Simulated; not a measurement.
**Debugging a many-body input for LaRhO3 (Pnma)**

Aim: the G0W0 gap of LaRhO3 (Pnma). The first input has a fault.

Main program and level: unnamed code; G0W0 on LDA, plane waves, PAW.

### Step 1. The starting structure

The structure is orthorhombic, space group Pnma (No. 62). The conventional cell has a = 5.700 Å, b = 7.897 Å, c = 5.524 Å, α = 90.00°, β = 90.00°, γ = 90.00°. Nearest to La lie 8 O at 2.37 to 2.75 Å. Rh has 6 O at 2.04 to 2.07 Å nearest. O has 2 Rh at 2.05 to 2.07 Å and 3 La at 2.40 to 2.75 Å nearest. O has 2 Rh at 2.04 Å and 2 La at 2.37 to 2.48 Å nearest. Farther neighbours and most contacts between anions are not listed.

The cell and positions come from the Crystallography Open Database and are kept as given unless a step says otherwise. Spin-orbit coupling is left out unless a step names it. The default PAW set here is soft_2. Its files were made with PBE.

### Step 2. First try

File input.yaml:

```yaml
crystal:
  lattice:
    - [5.7005, 0.0, 0.0]
    - [0.0, 7.8968, 0.0]
    - [0.0, 0.0, 5.5242]
  atoms:
    - { symbol: La, position: [0.44296, 0.25, 0.51397] }
    - { symbol: La, position: [0.05704, 0.75, 0.01397] }
    - { symbol: La, position: [0.94296, 0.25, 0.98603] }
    - { symbol: La, position: [0.55704, 0.75, 0.48603] }
    - { symbol: Rh, position: [0.0, 0.0, 0.5] }
    - { symbol: Rh, position: [0.5, 0.0, 0.0] }
    - { symbol: Rh, position: [0.5, 0.5, 0.0] }
    - { symbol: Rh, position: [0.0, 0.5, 0.5] }
    - { symbol: O, position: [0.2022, 0.0475, 0.803] }
    - { symbol: O, position: [0.2978, 0.9525, 0.303] }
    - { symbol: O, position: [0.7022, 0.4525, 0.697] }
    - { symbol: O, position: [0.7978, 0.5475, 0.197] }
    - { symbol: O, position: [0.7978, 0.9525, 0.197] }
    - { symbol: O, position: [0.7022, 0.0475, 0.697] }
    - { symbol: O, position: [0.2978, 0.5475, 0.303] }
    - { symbol: O, position: [0.2022, 0.4525, 0.803] }
    - { symbol: O, position: [0.0204, 0.25, 0.4082] }
    - { symbol: O, position: [0.4796, 0.75, 0.9082] }
    - { symbol: O, position: [0.5204, 0.25, 0.0918] }
    - { symbol: O, position: [0.9796, 0.75, 0.5918] }
kpoints:
  mp_grid: { grid: [2, 2, 2] }
hamiltonian:
  xc: lda
scf:
  occupations: { method: fixed }
gw:
  n_empty_bands: 404
  ecut_chi: 10
  qp_bands: [v4, c4]
  qp_kpoints: band_edges
  screening: { model: contour_deformation }
```

On the command line:

```console
$ dft run input.yaml --threads 24 --pin off --max-ram 82944MiB --backend cuda --events-out ev --progress --plain --runs-dir out --devices 1 --max-vram 78GiB
```

Numbers of over 12 decimals in the logs are rounded to 6 here.

The program printed:

```text
GPUs: using 1 of 1 available (devices: 1).
Engine: dft, aarch64-unknown-linux-gnu
Pseudopotentials: kind: paw
Pseudopotential: La, paw, valence charge 11, recommended cutoff 420 eV (normal), La.paw
Pseudopotential: Rh, paw, valence charge 17, recommended cutoff 420 eV (normal), Rh.paw
Pseudopotential: O, paw, valence charge 6, recommended cutoff 420 eV (normal), O.paw
Functional definition: SPW92
  exchange = slater_x
  correlation = pw_c
[...]
Crystal: 20 atoms, lattice volume = 248.676 Å³
Basis set: ecut = 420 eV, 4875 PW (Γ)
Bands: 112, of which v1, the nominal top of the filled ones, is band 92 counted from 1 (91 counted from 0)
Symmetry: 8 space group operations
Space group: Pnma (ITA 62), of the structure as read, at distance tolerance 6.3e-5 Å
k-points: 8
Non-local potential: La, projectors of the file, l = 0: 3, l = 1: 2, l = 2: 2, l = 3: 3
Non-local potential: Rh, projectors of the file, l = 0: 3, l = 1: 2, l = 2: 2, l = 3: 1
Non-local potential: O, projectors of the file, l = 0: 2, l = 1: 2, l = 2: 1
PAW form: soft (Blöchl's): semilocal exchange-correlation on the pseudo side does not see the compensation charge
PAW frozen core: La, regenerated for the run's functional, and the local potential with it (the file was generated under x = pbe(κ = 0.804, μ = 0.219515), c = pbe(β = 0.066725))
PAW frozen core: Rh, regenerated for the run's functional, and the local potential with it (the file was generated under x = pbe(κ = 0.804, μ = 0.219515), c = pbe(β = 0.066725))
PAW frozen core: O, regenerated for the run's functional, and the local potential with it (the file was generated under x = pbe(κ = 0.804, μ = 0.219515), c = pbe(β = 0.066725))
PAW one-centre angular grid: La, 590 points (default); XC on 64 Gauss nodes
PAW one-centre angular grid: Rh, 590 points (default); XC on 64 Gauss nodes
PAW one-centre angular grid: O, 110 points (default); XC on 64 Gauss nodes
Initial density: superposition of atomic densities (neutral atoms: chi_scale 0, normalization atom), corrected by the library's trained network
Initial wavefunctions: pseudopotential atomic-orbital guess
[...]
Functional: x = slater, c = lda
SCF iter   1: F=—  HF=-56096.789886 eV  |F-HF|=—  |Δ(HF+E_count)|=         —  Δρ=1.88e-2  dr2=7.38e-1  ethr=1.77e-3  ⟨swp⟩=4.0  Hψ=2765  notcnv=0  defer=132
preconditioner: auto → Resta (q_TF=auto, 2.595 Å⁻¹)  ε∞=8.1  [insulator: Δε(μ)=0.567 eV  Ē_g=10.616 eV  n_scr=66 (ndim 8)  ℏωp=28.3 eV  f_vac=0.000  ε∞_Penn≈8.1]
SCF iter   2: F=—  HF=-56096.623259 eV  |F-HF|=—  |Δ(HF+E_count)|=   1.67e-1  Δρ=6.68e-3  dr2=6.69e-2  ethr=4.01e-4  ⟨swp⟩=2.5  Hψ=1631  notcnv=0  defer=130
SCF iter   3: F=—  HF=-56096.611223 eV  |F-HF|=—  |Δ(HF+E_count)|=   1.20e-2  Δρ=3.14e-3  dr2=1.42e-2  ethr=3.63e-5  ⟨swp⟩=2.1  Hψ=1229  notcnv=0  defer=140
SCF iter   4: F=—  HF=-56096.608345 eV  |F-HF|=—  |Δ(HF+E_count)|=   2.88e-3  Δρ=1.52e-3  dr2=4.16e-3  ethr=7.71e-6  ⟨swp⟩=2.0  Hψ=1482  notcnv=0  defer=140
SCF iter   5: F=—  HF=-56096.607339 eV  |F-HF|=—  |Δ(HF+E_count)|=   1.01e-3  Δρ=3.55e-4  dr2=2.97e-4  ethr=2.26e-6  ⟨swp⟩=2.0  Hψ=1250  notcnv=0  defer=140
SCF iter   6: F=—  HF=-56096.607291 eV  |F-HF|=—  |Δ(HF+E_count)|=   4.76e-5  Δρ=8.06e-5  dr2=1.68e-5  ethr=1.62e-7  ⟨swp⟩=2.0  Hψ=1405  notcnv=0  defer=117
SCF iter   7: F=—  HF=-56096.607290 eV  |F-HF|=—  |Δ(HF+E_count)|=   1.38e-6  Δρ=4.60e-5  dr2=4.50e-6  ethr=9.11e-9  ⟨swp⟩=2.0  Hψ=1425  notcnv=0  defer=113
SCF iter   8: F=—  HF=-56096.607289 eV  |F-HF|=—  |Δ(HF+E_count)|=   8.32e-7  Δρ=7.97e-6  dr2=1.49e-7  ethr=2.45e-9  ⟨swp⟩=2.1  Hψ=1202  notcnv=0  defer=113
SCF iter   9: F=-56096.607289 eV  HF=-56096.607289 eV  |F-HF|=2.80e-9  |Δ(HF+E_count)|=   1.15e-8  Δρ=1.37e-6  dr2=6.51e-9  ethr=5.43e-11  ⟨swp⟩=14.1  Hψ=3531  notcnv=0
SCF 1 converged in 9 iterations: F = -56096.607289 eV  dr2 = 6.51e-9
[...]
NSCF: frozen V_eff on 8 k-points
[...]
SCF converged after 9 iterations
[...]
0    96     14.7096   -21.3379    -3.5060   -26.5776  0.7467    16.4171    16.4434  root
     1    89     13.0445   -29.5141     3.7267   -25.5620  0.7368    12.8150    12.8190  root
     1    90     13.0445   -29.5141     3.7267   -25.5620  0.7368    12.8150    12.8190  root
     1    91     13.4796   -29.8040     4.0446   -25.3374  0.7517    13.0453    13.0576  root
     1    92     13.4796   -29.8040     4.0446   -25.3374  0.7517    13.0453    13.0576  root
     1    93     14.4903   -21.7691    -3.1582   -26.4332  0.7629    16.0614    15.9963  root
     1    94     14.4903   -21.7691    -3.1582   -26.4332  0.7629    16.0614    15.9963  root
     1    95     15.5481   -20.6841    -3.8894   -26.4554  0.7218    17.2782    17.4301  root ?
     1    96     15.5481   -20.6841    -3.8894   -26.4554  0.7218    17.2782    17.4301  root ?
     2    89     13.3531   -29.7760     3.8531   -25.5422  0.7538    12.9630    12.9724  root
     2    90     13.3531   -29.7760     3.8531   -25.5422  0.7538    12.9630    12.9724  root
     2    91     13.4949   -29.9269     4.2015   -25.2952  0.7446    13.0499    13.0647  root
     2    92     13.4949   -29.9269     4.2015   -25.2952  0.7446    13.0499    13.0647  root
     2    93     14.2641   -23.2747    -2.2017   -26.5350  0.7602    15.3682    15.3227  root
     2    94     14.2641   -23.2747    -2.2017   -26.5350  0.7602    15.3682    15.3227  root
     2    95     14.9249   -20.6441    -3.7371   -26.1803  0.7434    16.7053    16.7241  root
[...]
3    93     15.4980   -20.3610    -3.9521   -26.3194  0.7265    17.3463    17.5043  root ?
     3    94     15.4980   -20.3610    -3.9521   -26.3194  0.7265    17.3463    17.5043  root ?
     3    95     15.5421   -20.6321    -3.8670   -26.3788  0.7286    17.2879    17.4218  root ?
     3    96     15.5421   -20.6321    -3.8670   -26.3788  0.7286    17.2879    17.4218  root ?
[...]
4    95     15.3613   -19.9911    -3.8528   -25.7360  0.7306    17.1494    17.2535  root ?
     4    96     15.3613   -19.9911    -3.8528   -25.7360  0.7306    17.1494    17.2535  root ?
[...]
6    93     15.3902   -20.1888    -3.8612   -25.9840  0.7256    17.1888    17.3243  root ?
     6    94     15.3902   -20.1888    -3.8612   -25.9840  0.7256    17.1888    17.3243  root ?
     6    95     15.3902   -20.1888    -3.8612   -25.9840  0.7256    17.1888    17.3243  root ?
     6    96     15.3902   -20.1888    -3.8612   -25.9840  0.7256    17.1888    17.3243  root ?
[...]
7    92     13.3311   -29.8218     4.1358   -25.2707  0.7409    12.9008    12.9158  root
     7    93     14.5005   -21.3898    -3.3808   -26.3579  0.7589    16.1401    16.0877  root
     7    94     14.5005   -21.3898    -3.3808   -26.3579  0.7589    16.1401    16.0877  root
     7    95     14.5005   -21.3898    -3.3808   -26.3579  0.7589    16.1401    16.0877  root
     7    96     14.5005   -21.3898    -3.3808   -26.3579  0.7589    16.1401    16.0877  root
```

Wall time 6.6 s (1 × NVIDIA GB200 (shared by 2 runs) with 24 threads of Arm Neoverse V2, shared host); peak memory 1.8 GiB; 24 s of CPU time.

In the SCF lines HF is the Harris–Foulkes energy and dr2 the Hartree energy of the density residual, in eV; the loop may stop once dr2 is under the threshold and the program's other checks hold. Hψ counts applications of the Hamiltonian.

**Diagnosis.**

The run ended normally, though the input holds a fault or crude settings.

The fault: screening cutoff of 10 eV. Nearly all local fields and short-range correlation are left out.

It printed a gap of 1.83 eV, which is an artefact of the settings.

### Step 3. A better input

G0W0 replaces the xc potential by the self-energy, built once from these orbitals. Only a window of levels is corrected, while the sums run over the empty bands that the input names.

input.yaml, as its differences from that of step 2:

```diff
@@ -33,4 +33,4 @@
 gw:
-  n_empty_bands: 404
-  ecut_chi: 10
+  n_empty_bands: 434
+  ecut_chi: 84
   qp_bands: [v4, c4]
```

The program printed:

```text
GPUs: using 1 of 1 available (devices: 1).
[...]
Crystal: 20 atoms, lattice volume = 248.676 Å³
Basis set: ecut = 420 eV, 4875 PW (Γ)
Bands: 112, of which v1, the nominal top of the filled ones, is band 92 counted from 1 (91 counted from 0)
[... 1 set-up line as in the run before ...]
[...]
k-points: 8
[...]
SCF iter   1: F=—  HF=-56096.789886 eV  |F-HF|=—  |Δ(HF+E_count)|=         —  Δρ=1.88e-2  dr2=7.38e-1  ethr=1.77e-3  ⟨swp⟩=4.0  Hψ=2765  notcnv=0  defer=132
[...]
SCF iter   9: F=-56096.607289 eV  HF=-56096.607289 eV  |F-HF|=2.80e-9  |Δ(HF+E_count)|=   1.15e-8  Δρ=1.37e-6  dr2=6.51e-9  ethr=5.43e-11  ⟨swp⟩=14.1  Hψ=3531  notcnv=0
SCF 1 converged in 9 iterations: F = -56096.607289 eV  dr2 = 6.51e-9
[...]
NSCF: frozen V_eff on 8 k-points
[...]
SCF converged after 9 iterations
[...]
0    96     14.7096   -21.3379    -4.1304   -26.5776  0.6759    15.8684    15.8189  root
     1    89     13.0445   -29.5141     4.3748   -25.5620  0.6628    13.4561    13.4671  root
     1    90     13.0445   -29.5141     4.3748   -25.5620  0.6628    13.4561    13.4671  root
     1    91     13.4796   -29.8040     4.8236   -25.3374  0.6811    13.8306    13.8366  root
     1    92     13.4796   -29.8040     4.8236   -25.3374  0.6811    13.8306    13.8366  root
     1    93     14.4903   -21.7691    -3.6088   -26.4332  0.6919    15.6207    15.5457  root
     1    94     14.4903   -21.7691    -3.6088   -26.4332  0.6919    15.6207    15.5457  root
     1    95     15.5481   -20.6841    -4.5999   -26.4554  0.6498    16.6791    16.7196  root
[...]
7    93     14.5005   -21.3898    -3.8723   -26.3579  0.6868    15.6501    15.5962  root
     7    94     14.5005   -21.3898    -3.8723   -26.3579  0.6868    15.6501    15.5962  root
     7    95     14.5005   -21.3898    -3.8723   -26.3579  0.6868    15.6501    15.5962  root
     7    96     14.5005   -21.3898    -3.8723   -26.3579  0.6868    15.6501    15.5962  root
```

Elapsed: 7.3 s, on 1 × NVIDIA GB200 (shared by 2 runs) with 24 threads; peak memory 1.9 GiB; 23 s of CPU time.

This step gave:

```
bands summed                                 : 526
RPA ε∞ on this mesh (eigenvalues)            : 7.591, 8.105, 8.641
plane waves in the screening matrix          : 431
q-points in the mesh                         : 8
G0W0 gap on the mesh                         : 1.097 eV
k of the valence top                         : 0, 0, 0
k of the conduction bottom                   : 0, 0, 0
starting gap on the mesh                     : 0.5396 eV
Z at the valence top                         : 0.6872
Z at the conduction bottom                   : 0.6874
least direct G0W0 gap on the computed points : 1.097 eV
```

The gap on the mesh goes from 0.54 eV to 1.10 eV, a correction of +0.56 eV. Between the two edge states, bare exchange in place of the xc potential would open the gap by 7.22 eV, and correlation takes back 6.66 eV.

### Step 4. Outcome

| Quantity | Value |
| --- | --- |
| first try | converged after 6.6 s |
| better run | G0W0 gap on the mesh 1.10 eV (2×2×2 mesh, 434 empty bands, screening to 84 eV) |

**Reading.** The second run differs in: empty bands and screening cutoff (eV). Bands and cutoff are finite, so the gap is not at the basis limit. The miss can reach some tenths of an eV and take either sign; the mesh is an error of its own. The 2×2×2 mesh is coarse for this cell (its supercell is 11 Å along the shortest edge). The RPA ε∞ on it, from the LDA start, is 7.59, 8.11 and 8.64; such meshes misread the long-range screening, most where the gap is narrow. Empty 4f levels lie among the conduction bands. Their place in the start is unsure; it enters the screening, and the edge itself where they lie low. The runs have no spin polarisation. For a closed low-spin shell that is the natural state; where a d or f shell is open it is a constraint, and the gap is then not the crystal's own. With d states at the gap, one-shot GW leans hard on its start. The many-body steps are scalar-relativistic: spin-orbit coupling is not in them.

[Paths, hosts, dates, memory and timing lines, banners, echoed tables and standing remarks are left out of the program output.]

[Logs are printed without paths, hosts, clocks, repeated set-up lines and the standing remarks that a program may print on its own settings, such as how far it seeks lower states.]

[Runs of the session that timed out or met a known fault of the program may be left out.]

[Cells called generated may have been cut or substituted from an entry of the Crystallography Open Database or the Materials Project.]

[Hosts, paths, dates, database ids (printed as entryN), source tags and the programs' standing remarks are cut or masked in the printed files.]
